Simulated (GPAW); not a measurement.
A computed Se K-edge spectrum of one site in a crystal of Co, Rb and Se. Method: GPAW, LDA, excited-electron core hole (neutral cell) in a small cell, dipole transitions, broadening that rises with energy.

Energy from the lowest empty level; intensity scaled to a mean of 1 over the first 20 eV:

```
E (eV)  intensity
 -2.00       0.05
 -1.25       0.22
 -0.50       0.52
  0.25       0.74
  1.00       0.69
  1.75       0.55
  2.50       0.60
  3.25       0.81
  4.00       1.11
  4.75       1.44
  5.50       1.70
  6.25       1.80
  7.00       1.73
  7.75       1.52
  8.50       1.23
  9.25       0.99
 10.00       0.84
 10.75       0.75
 11.50       0.67
 12.25       0.62
 13.00       0.62
 13.75       0.68
 14.50       0.77
 15.25       0.85
 16.00       0.93
 16.75       1.01
 17.50       1.07
 18.25       1.09
 19.00       1.08
 19.75       1.02
 20.50       0.95
 21.25       0.88
 22.00       0.83
 22.75       0.82
 23.50       0.81
 24.25       0.81
 25.00       0.83
 25.75       0.86
 26.50       0.88
 27.25       0.89
 28.00       0.89
 28.75       0.87
 29.50       0.85
 30.25       0.84
 31.00       0.84
 31.75       0.87
```

What surroundings does the absorber have?

A K edge sees empty p states; the first features are Se p mixed into the empty d states of the Co neighbours, and the broad ones above probably into the cations' higher empty bands. It is atom 2 of RbCo2Se2 (I4/mmm), with 4 Co at 2.36 Å (4-fold, site symmetry 4mm). Its main maxima below 30 eV lie at 0.4 eV (0.75), 6.2 eV (1.80), 18.4 eV (1.10) and 27.4 eV (0.89). A near-edge spectrum doesn't fix the structure by itself; it is matched against candidates. The hole lies in one spin channel, while the script sums the empty states of both and takes the lower zero; where the two channels are split, this blurs and shifts the curve. The script folds with a Gaussian, whereas the core hole's own line is a Lorentzian, so the onset is too steep and the first peak too high. The unit cell's mesh shows no gap over 0.35 eV. That is right for a metallic compound; for a small-gap or correlated insulator it would be the fault of the functional or of the assumed magnetic order, and the hole would be screened too well. The starting moments shrank to 0.00 μB or less, so this is hardly a magnetic state. The holes are only 5.5 Å apart, so the shape is probably not converged with cell size; no larger cell was run here. The mesh is coarse (0.38 Å⁻¹ between points), so small maxima may be mesh ripples. Lifetime broadening is put in by hand, and intensities beyond about 20 eV depend on it and on the partial waves. The structure is a computed Materials Project entry and may be a hypothetical form.

Wall times of the underlying runs (GPAW, LDA, spin-polarised, RbCo2Se2, cutoff 430 eV), all on 4 MPI ranks of Intel Xeon Platinum 8488C (Sapphire Rapids), shared host:

| run | atoms | k-mesh | spectrum's k-mesh | empty bands | core hole | wall time |
| --- | --- | --- | --- | --- | --- | --- |
| SCF | 5 | 5×5×5 | – | – | – | 64 s |
| core-level spectrum | 10 | 3×3×3 | 4×3×4 | 150 | XCH | 4 min |

[Banner, clock and machine lines of the logs are left out without a mark of their own.]

[Logs are printed without paths, hosts, clocks, repeated set-up lines and the standing remarks that a program may print on its own settings, such as how far it seeks lower states.]

[Hosts, paths, dates, database ids (printed as entryN), source tags and the programs' standing remarks are cut or masked in the printed files.]

[Lists of maxima count a maximum above −3 eV only where it reaches 4 % of the highest in the window and stands out from its surroundings by 2 % of it (1.5 % where it reaches 55 %); shoulders and weaker maxima are passed over, and of the rest the first, up to two pre-edge ones and the few strongest are named.]
